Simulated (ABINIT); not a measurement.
Two runs on CaGaSiH (P3m1).

```
Ca Ga Si H
1.0
     4.09110    0.00000    0.00000
    -2.04555    3.54300    0.00000
     0.00000    0.00000    4.76280
Ca Ga Si H
1 1 1 1
Direct
  0.33333 0.66667 0.00000
  0.00000 0.00000 0.55680
  0.66667 0.33333 0.43370
  0.00000 0.00000 0.92500
```

The cell and positions come from the Crystallography Open Database and are kept as given unless a step says otherwise.

The first (ABINIT, G0W0 on LDA, norm-conserving files, 3×3×2 mesh, 63 bands, screening to 106.1 eV, Godby-Needs plasmon pole) moved the gap on the mesh from 0.31 eV to 1.09 eV.

Q: What gap does the second give (ABINIT, evGW0 on LDA, norm-conserving files, 3×3×2 mesh, 63 bands, screening to 106.1 eV, Godby-Needs plasmon pole, carried to self-consistency)?

1.20 eV, that is +0.10 eV from the first. Updating the levels in G widens the gap a little.

A denser mesh or path gives a starting gap of 0.11 eV: the GW mesh misses a band edge, so its gaps are not the fundamental one.

The 3×3×2 mesh is coarse for this cell, which bears on the long-range parts of exchange and screening.

Wall times in the study that this comes from, which may hold more runs than are used here (ABINIT, LDA, CaGaSiH, 4 atoms, cutoff 45 Ha), all on 4 MPI ranks of Arm Neoverse V2, shared host:

| run | k-mesh | bands | screening cutoff | frequencies | runs | wall time |
| --- | --- | --- | --- | --- | --- | --- |
| SCF | 6×6×4 | – | – | – | 1 | 41 s |
| states at fixed density | 3×3×2 | 69 | – | – | 1 | 20 s |
| screening | 3×3×2 | 63 | 3.9 Ha | plasmon pole | 1 | 11 s |
| G0W0 self-energy | 3×3×2 | 63 | 3.9 Ha | plasmon pole | 1 | 5.7 s |
| evGW0 self-energy, one cycle | 3×3×2 | 63 | 3.9 Ha | plasmon pole | 4 | 17 s each |

Each time is that of one step. Some steps read the files of earlier runs, which need not all be listed here.

[Paths, hosts, dates, memory and timing lines, banners, echoed tables and standing remarks are left out of the program output.]

[Logs are printed without paths, hosts, clocks, repeated set-up lines and the standing remarks that a program may print on its own settings, such as how far it seeks lower states.]

[Runs of the session that timed out or met a known fault of the program may be left out.]

[Hosts, paths, dates, database ids (printed as entryN), source tags and the programs' standing remarks are cut or masked in the printed files.]

[G0W0 gaps are taken among the corrected bands and points alone; a level outside them can change the order at an edge.]

[Where the unnamed code stands beside ABINIT at settings called matched, ABINIT's density can come from a denser mesh and the files from another edition; pairs whose starting gaps differed by over 0.03 eV were left out, so agreement reads better than it is.]
